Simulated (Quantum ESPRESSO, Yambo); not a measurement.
# MoSe2 (P6_3/mmc): G0W0 with Yambo, start to end, part 2 of 3

Aim: the G0W0 gap of MoSe2 (P6_3/mmc) on PBE, step by step.

Quantum ESPRESSO 7.5 and Yambo 5.3.0; PBE and many-body steps on it, plane waves. Known limits of the many-body steps: not at the basis limit; no spin-orbit coupling; coarse k mesh.

So far. Step 2 (Ground state): The gap is indirect, with the least direct gap 0.60 eV higher.

The database entry behind the starting cell has ideal inner coordinates that were not refined, so it need not match the best structure at ambient conditions.

**3. Bands along the symmetry lines**

Level of this step: DFT, PBE, plane waves, norm-conserving pseudopotentials (Quantum ESPRESSO).

The cheap functional maps the bands first; the places of the edges decide which points the dearer methods must see.

pw.in reads:

```
&control
  calculation = 'bands'
  prefix = 'x'
  outdir = 'o'
  pseudo_dir = 'pseudo'
/
&system
  ibrav = 0
  nat = 6
  ntyp = 2
  ecutwfc = 104.0
  nbnd = 68
  force_symmorphic = .true.
/
&electrons
  conv_thr = 1e-9
  electron_maxstep = 80
  diago_full_acc = .true.
  diago_thr_init = 5e-6
/
ATOMIC_SPECIES
  Mo 95.95 Mo.upf
  Se 78.971 Se.upf
CELL_PARAMETERS angstrom
  3.2880000000 0.0000000000 0.0000000000
  -1.6440000000 2.8474915276 0.0000000000
  0.0000000000 0.0000000000 12.9000000000
ATOMIC_POSITIONS crystal
  Mo 0.3333333333 0.6666666667 0.2500000000
  Mo 0.6666666667 0.3333333333 0.7500000000
  Se 0.3333333333 0.6666666667 0.6202353163
  Se 0.6666666667 0.3333333333 0.1202353163
  Se 0.3333333333 0.6666666667 0.8797646837
  Se 0.6666666667 0.3333333333 0.3797646837
K_POINTS crystal
  75
  0.00000000 0.00000000 0.00000000 1
  0.06250000 0.00000000 0.00000000 1
  0.12500000 0.00000000 0.00000000 1
  0.18750000 0.00000000 0.00000000 1
  0.25000000 0.00000000 0.00000000 1
  0.31250000 0.00000000 0.00000000 1
  0.37500000 0.00000000 0.00000000 1
  0.43750000 0.00000000 0.00000000 1
  0.50000000 0.00000000 0.00000000 1
  0.47916667 0.04166667 0.00000000 1
  0.45833333 0.08333333 0.00000000 1
  0.43750000 0.12500000 0.00000000 1
  0.41666666 0.16666666 0.00000000 1
  0.39583333 0.20833333 0.00000000 1
  0.37500000 0.25000000 0.00000000 1
  0.35416666 0.29166666 0.00000000 1
  0.33333333 0.33333333 0.00000000 1
  0.29166666 0.29166666 0.00000000 1
  0.25000000 0.25000000 0.00000000 1
  0.20833333 0.20833333 0.00000000 1
  0.16666666 0.16666666 0.00000000 1
  0.12500000 0.12500000 0.00000000 1
  0.08333333 0.08333333 0.00000000 1
  0.04166667 0.04166667 0.00000000 1
  0.00000000 0.00000000 0.00000000 1
  0.00000000 0.00000000 0.06250000 1
  0.00000000 0.00000000 0.12500000 1
  0.00000000 0.00000000 0.18750000 1
  0.00000000 0.00000000 0.25000000 1
  0.00000000 0.00000000 0.31250000 1
  0.00000000 0.00000000 0.37500000 1
  0.00000000 0.00000000 0.43750000 1
  0.00000000 0.00000000 0.50000000 1
  0.06250000 0.00000000 0.50000000 1
  0.12500000 0.00000000 0.50000000 1
  0.18750000 0.00000000 0.50000000 1
  0.25000000 0.00000000 0.50000000 1
  0.31250000 0.00000000 0.50000000 1
  0.37500000 0.00000000 0.50000000 1
  0.43750000 0.00000000 0.50000000 1
  0.50000000 0.00000000 0.50000000 1
  0.47916667 0.04166667 0.50000000 1
  0.45833333 0.08333333 0.50000000 1
  0.43750000 0.12500000 0.50000000 1
  0.41666666 0.16666666 0.50000000 1
  0.39583333 0.20833333 0.50000000 1
  0.37500000 0.25000000 0.50000000 1
  0.35416666 0.29166666 0.50000000 1
  0.33333333 0.33333333 0.50000000 1
  0.29166666 0.29166666 0.50000000 1
  0.25000000 0.25000000 0.50000000 1
  0.20833333 0.20833333 0.50000000 1
  0.16666666 0.16666666 0.50000000 1
  0.12500000 0.12500000 0.50000000 1
  0.08333333 0.08333333 0.50000000 1
  0.04166667 0.04166667 0.50000000 1
  0.00000000 0.00000000 0.50000000 1
  0.50000000 0.00000000 0.50000000 1
  0.50000000 0.00000000 0.43750000 1
  0.50000000 0.00000000 0.37500000 1
  0.50000000 0.00000000 0.31250000 1
  0.50000000 0.00000000 0.25000000 1
  0.50000000 0.00000000 0.18750000 1
  0.50000000 0.00000000 0.12500000 1
  0.50000000 0.00000000 0.06250000 1
  0.50000000 -0.00000000 0.00000000 1
  0.33333333 0.33333333 0.50000000 1
  0.33333333 0.33333333 0.43750000 1
  0.33333333 0.33333333 0.37500000 1
  0.33333333 0.33333333 0.31250000 1
  0.33333333 0.33333333 0.25000000 1
  0.33333333 0.33333333 0.18750000 1
  0.33333333 0.33333333 0.12500000 1
  0.33333333 0.33333333 0.06250000 1
  0.33333333 0.33333333 0.00000000 1
```

Launch:

```console
> OMP_NUM_THREADS=1 mpirun -n 4 pw.x -nk 4 -in pw.in > pw.out
```

What it wrote:

```text
[banner, memory and clock lines left out]
Program PWSCF v.7.5 starts

     Atomic positions and unit cell read from directory:
     o/x.save/

     Message from routine setup:
     using ibrav=0 with symmetry is DISCOURAGED, use correct ibrav instead

     G-vector sticks info

     bravais-lattice index     =            0
     lattice parameter (alat)  =       6.2134  a.u.
     unit-cell volume          =     815.0431 (a.u.)^3
     number of atoms/cell      =            6
     number of atomic types    =            2
     number of electrons       =       124.00
     number of Kohn-Sham states=           68
     kinetic-energy cutoff     =     104.0000  Ry
     charge density cutoff     =     416.0000  Ry
     Exchange-correlation= PBE
                           (   1   4   3   4   0   0   0)

     celldm(1)=   6.213419  celldm(2)=   0.000000  celldm(3)=   0.000000
     celldm(4)=   0.000000  celldm(5)=   0.000000  celldm(6)=   0.000000

     crystal axes: (cart. coord. in units of alat)
               a(1) = (   1.000000   0.000000   0.000000 )
               a(2) = (  -0.500000   0.866025   0.000000 )
               a(3) = (   0.000000   0.000000   3.923358 )

     reciprocal axes: (cart. coord. in units 2 pi/alat)
               b(1) = (  1.000000  0.577350 -0.000000 )
               b(2) = (  0.000000  1.154701  0.000000 )
               b(3) = (  0.000000 -0.000000  0.254884 )
     Pseudo is Norm-conserving + core correction, Zval = 14.0
     Generated using ONCVPSP code by D. R. Hamann
     Using radial grid of 1640 points,  6 beta functions with:
     Pseudo is Norm-conserving + core correction, Zval = 24.0
     Generated using ONCVPSP code by D. R. Hamann
     Using radial grid of 1214 points,  6 beta functions with:
     Mo               14.00    95.95000     Mo( 1.00)
     Se               24.00    78.97100     Se( 1.00)

     12 Sym. Ops., with inversion, found

   Cartesian axes

     site n.     atom                  positions (alat units)
         1        Mo     tau(   1) = (  -0.0000000   0.5773503   0.9808394  )
         2        Mo     tau(   2) = (   0.5000000   0.2886751   2.9425182  )
         3        Se     tau(   3) = (  -0.0000000   0.5773503   2.4334050  )
         4        Se     tau(   4) = (   0.5000000   0.2886751   0.4717261  )
         5        Se     tau(   5) = (  -0.0000000   0.5773503   3.4516315  )
         6        Se     tau(   6) = (   0.5000000   0.2886751   1.4899527  )

     number of k points=    75
                       cart. coord. in units 2pi/alat
        k(    1) = (   0.0000000   0.0000000   0.0000000), wk =   0.0266667
        k(    2) = (   0.0625000   0.0360844   0.0000000), wk =   0.0266667
        k(    3) = (   0.1250000   0.0721688   0.0000000), wk =   0.0266667
[...]
[... 63 further rows ...]
        k(   74) = (   0.3333333   0.5773503   0.0159302), wk =   0.0266667
        k(   75) = (   0.3333333   0.5773503   0.0000000), wk =   0.0266667

     Dense  grid:   116841 G-vectors     FFT dimensions: (  45,  45, 160)

     The potential is recalculated from file :
     o/x.save/charge-density

     Starting wfcs are   72 randomized atomic wfcs

     Band Structure Calculation

     End of band structure calculation

          k = 0.0000 0.0000 0.0000 ( 14581 PWs)   bands (ev):

  -194.5484-194.5484-194.5484-194.5484-134.0470-134.0470-134.0470-134.0470
  -134.0470-134.0470-134.0470-134.0470-133.9988-133.9988-133.9988-133.9988
   -47.6119 -47.6119 -34.2403 -34.2403 -34.2403 -34.2403 -34.2400 -34.2400
   -34.2400 -34.2400 -34.1989 -34.1989 -34.1986 -34.1986 -34.1980 -34.1980
   -34.1977 -34.1977 -34.1836 -34.1832 -34.1815 -34.1812 -21.7761 -21.7760
[...]
16.1353  16.1358  16.2130  16.2135

          k = 0.0625 0.0361 0.0000 ( 14579 PWs)   bands (ev):

  -194.5484-194.5484-194.5484-194.5484-134.0470-134.0470-134.0470-134.0470
[...]
16.0636  16.1188  16.1308  16.1474

          k = 0.1250 0.0722 0.0000 ( 14567 PWs)   bands (ev):

[...]
15.8074  15.8443  15.8830  16.1499

[...]
k = 0.3333 0.5774 0.0159 ( 14649 PWs)   bands (ev):

[...]
15.1981  16.2417  16.2418  16.2528

          k = 0.3333 0.5774 0.0000 ( 14634 PWs)   bands (ev):

  -194.5484-194.5484-194.5484-194.5484-134.0470-134.0470-134.0470-134.0470
  -134.0470-134.0470-134.0470-134.0470-133.9988-133.9988-133.9988-133.9988
[...]
8.0004   8.2189   8.5316   8.5316   9.0063   9.3325   9.8213   9.8213
     9.9591   9.9591  11.1944  11.1944  13.0977  13.3089  14.7506  14.7506
    15.1889  16.2397  16.2397  16.2660

     XML data file, pseudopotentials, collected wavefunctions
```

Run time: 71 s. Hardware: 4 MPI ranks of Arm Neoverse V2, shared host; peak memory 0.76 GiB; 4.7 min of CPU time.

Numbers from this step:

```
gap                        : 0.8434 eV
k of the valence top       : 0, 0, 0
k of the conduction bottom : 0.1667, 0.1667, 0
least direct gap           : 1.442 eV
```

The gap is 0.843 eV, as in the run before at this level.

Electronic bands along the path, in eV, zero at the top of the highest filled band:

```csv
point,band 59,band 60,band 61,band 62,band 63,band 64,band 65,band 66
Γ,-1.45,-1.11,-0.76,0.00,2.49,2.49,2.57,2.57
halfway,-1.68,-1.31,-1.27,-1.14,1.18,1.77,1.99,2.03
M,-1.17,-1.13,-1.07,-0.86,1.58,1.62,1.83,2.17
halfway,-2.51,-2.05,-0.73,-0.51,1.45,1.59,2.16,2.23
K,-2.37,-2.37,-0.47,-0.26,1.18,1.18,1.62,2.67
halfway,-1.44,-1.30,-1.12,-1.07,0.84,1.71,1.71,1.76
Γ,-1.45,-1.11,-0.76,0.00,2.49,2.49,2.57,2.57
halfway,-1.46,-1.46,-0.44,-0.04,2.50,2.50,2.54,2.54
A,-1.47,-1.47,-0.17,-0.17,2.51,2.51,2.51,2.51
halfway,-1.72,-1.72,-1.14,-1.14,1.51,1.51,1.89,1.89
L,-1.11,-1.11,-1.00,-1.00,1.60,1.60,2.01,2.01
halfway,-2.33,-2.33,-0.62,-0.62,1.53,1.53,2.20,2.20
H,-2.57,-2.57,-0.38,-0.38,1.19,1.19,2.11,2.11
halfway,-1.44,-1.44,-1.09,-1.09,1.19,1.19,1.85,1.85
A,-1.47,-1.47,-0.17,-0.17,2.51,2.51,2.51,2.51
jump to L,-1.11,-1.11,-1.00,-1.00,1.60,1.60,2.01,2.01
halfway,-1.15,-1.09,-1.08,-0.90,1.58,1.62,1.88,2.13
M,-1.17,-1.13,-1.07,-0.86,1.58,1.62,1.83,2.17
jump to H,-2.57,-2.57,-0.38,-0.38,1.19,1.19,2.11,2.11
halfway,-2.46,-2.46,-0.45,-0.30,1.19,1.19,1.76,2.51
K,-2.37,-2.37,-0.47,-0.26,1.18,1.18,1.62,2.67
```

**4. Empty states on the mesh, 6×6×1 mesh, 296 bands**

The sums over transitions need many empty states on a uniform mesh; this step solves for them.

pw.in reads:

```
&control
  calculation = 'nscf'
  prefix = 'x'
  outdir = 'o'
  pseudo_dir = 'pseudo'
/
&system
  ibrav = 0
  nat = 6
  ntyp = 2
  ecutwfc = 104.0
  nbnd = 296
  force_symmorphic = .true.
/
&electrons
  conv_thr = 1e-9
  electron_maxstep = 80
  diago_full_acc = .true.
  diago_thr_init = 5e-6
/
ATOMIC_SPECIES
  Mo 95.95 Mo.upf
  Se 78.971 Se.upf
CELL_PARAMETERS angstrom
  3.2880000000 0.0000000000 0.0000000000
  -1.6440000000 2.8474915276 0.0000000000
  0.0000000000 0.0000000000 12.9000000000
ATOMIC_POSITIONS crystal
  Mo 0.3333333333 0.6666666667 0.2500000000
  Mo 0.6666666667 0.3333333333 0.7500000000
  Se 0.3333333333 0.6666666667 0.6202353163
  Se 0.6666666667 0.3333333333 0.1202353163
  Se 0.3333333333 0.6666666667 0.8797646837
  Se 0.6666666667 0.3333333333 0.3797646837
K_POINTS automatic
  6 6 1 0 0 0
```

What it wrote:

```text
[banner, memory and clock lines left out]
Program PWSCF v.7.5 starts

     Atomic positions and unit cell read from directory:
     o/x.save/

     Message from routine setup:
     using ibrav=0 with symmetry is DISCOURAGED, use correct ibrav instead

     G-vector sticks info

     bravais-lattice index     =            0
     lattice parameter (alat)  =       6.2134  a.u.
     unit-cell volume          =     815.0431 (a.u.)^3
     number of atoms/cell      =            6
     number of atomic types    =            2
     number of electrons       =       124.00
     number of Kohn-Sham states=          296
     kinetic-energy cutoff     =     104.0000  Ry
     charge density cutoff     =     416.0000  Ry
     Exchange-correlation= PBE
                           (   1   4   3   4   0   0   0)

     celldm(1)=   6.213419  celldm(2)=   0.000000  celldm(3)=   0.000000
     celldm(4)=   0.000000  celldm(5)=   0.000000  celldm(6)=   0.000000

     crystal axes: (cart. coord. in units of alat)
               a(1) = (   1.000000   0.000000   0.000000 )
               a(2) = (  -0.500000   0.866025   0.000000 )
               a(3) = (   0.000000   0.000000   3.923358 )

     reciprocal axes: (cart. coord. in units 2 pi/alat)
               b(1) = (  1.000000  0.577350 -0.000000 )
               b(2) = (  0.000000  1.154701  0.000000 )
               b(3) = (  0.000000 -0.000000  0.254884 )
     Pseudo is Norm-conserving + core correction, Zval = 14.0
     Generated using ONCVPSP code by D. R. Hamann
     Using radial grid of 1640 points,  6 beta functions with:
     Pseudo is Norm-conserving + core correction, Zval = 24.0
     Generated using ONCVPSP code by D. R. Hamann
     Using radial grid of 1214 points,  6 beta functions with:
     Mo               14.00    95.95000     Mo( 1.00)
     Se               24.00    78.97100     Se( 1.00)

     12 Sym. Ops., with inversion, found

   Cartesian axes

     site n.     atom                  positions (alat units)
         1        Mo     tau(   1) = (  -0.0000000   0.5773503   0.9808394  )
         2        Mo     tau(   2) = (   0.5000000   0.2886751   2.9425182  )
         3        Se     tau(   3) = (  -0.0000000   0.5773503   2.4334050  )
         4        Se     tau(   4) = (   0.5000000   0.2886751   0.4717261  )
         5        Se     tau(   5) = (  -0.0000000   0.5773503   3.4516315  )
         6        Se     tau(   6) = (   0.5000000   0.2886751   1.4899527  )

     number of k points=     7
                       cart. coord. in units 2pi/alat
        k(    1) = (   0.0000000   0.0000000   0.0000000), wk =   0.0555556
        k(    2) = (   0.0000000   0.1924501   0.0000000), wk =   0.3333333
        k(    3) = (   0.0000000   0.3849002   0.0000000), wk =   0.3333333
        k(    4) = (   0.0000000  -0.5773503   0.0000000), wk =   0.1666667
        k(    5) = (   0.1666667   0.2886751   0.0000000), wk =   0.3333333
        k(    6) = (   0.1666667   0.4811252   0.0000000), wk =   0.6666667
        k(    7) = (   0.3333333   0.5773503   0.0000000), wk =   0.1111111

     Dense  grid:   116841 G-vectors     FFT dimensions: (  45,  45, 160)

     The potential is recalculated from file :
     o/x.save/charge-density

     Starting wfcs are   72 randomized atomic wfcs +  224 random wfcs

     Band Structure Calculation

     End of band structure calculation

          k = 0.0000 0.0000 0.0000 ( 14581 PWs)   bands (ev):

  -194.5484-194.5484-194.5484-194.5484-134.0470-134.0470-134.0470-134.0470
  -134.0470-134.0470-134.0470-134.0470-133.9988-133.9988-133.9988-133.9988
   -47.6119 -47.6119 -34.2403 -34.2403 -34.2403 -34.2403 -34.2400 -34.2400
   -34.2400 -34.2400 -34.1989 -34.1989 -34.1986 -34.1986 -34.1980 -34.1980
   -34.1977 -34.1977 -34.1836 -34.1832 -34.1815 -34.1812 -21.7761 -21.7760
[...]
[... 25 further rows ...]
[...]
k = 0.0000 0.1925 0.0000 ( 14561 PWs)   bands (ev):

  -194.5484-194.5484-194.5484-194.5484-134.0470-134.0470-134.0470-134.0470
  -134.0470-134.0470-134.0470-134.0470-133.9988-133.9988-133.9988-133.9988
[...]
[... 25 further rows ...]
[...]
k = 0.0000 0.3849 0.0000 ( 14586 PWs)   bands (ev):

  -194.5484-194.5484-194.5484-194.5484-134.0470-134.0470-134.0470-134.0470
  -134.0470-134.0470-134.0470-134.0470-133.9988-133.9988-133.9988-133.9988
[...]
[... 25 further rows ...]
    89.5073  89.9695  90.0268  90.0350  90.2076  90.3491  90.4752  91.1939
    91.2697  91.3432  91.4518  91.8307  91.8433  92.0775  92.5323  93.0762

          k = 0.0000-0.5774 0.0000 ( 14632 PWs)   bands (ev):

     [... further k-points ...]

     highest occupied, lowest unoccupied level (ev):    13.5667   14.4100

     XML data file, pseudopotentials, collected wavefunctions
```

Wall time 93 s (4 MPI ranks); peak memory 1.8 GiB.

Numbers from this step:

| Quantity | Value |
| --- | --- |
| gap | 0.8434 eV |
| k of the valence top | 0, 0, 0 |
| k of the conduction bottom | 0.1667, 0.1667, 0 |
| least direct gap | 1.442 eV |
| k points computed | 7 |
| lowest point of the top converged band, above the valence top | 77.2601 eV |

On this mesh the gap is 0.843 eV.

(Part 2 of 3 ends here.)

[Paths, hosts, dates, memory and timing lines, banners, echoed tables and standing remarks are left out of the program output.]

[Logs are printed without paths, hosts, clocks, repeated set-up lines and the standing remarks that a program may print on its own settings, such as how far it seeks lower states.]

[Runs of the session that timed out or met a known fault of the program may be left out.]

[Hosts, paths, dates, database ids (printed as entryN), source tags and the programs' standing remarks are cut or masked in the printed files.]
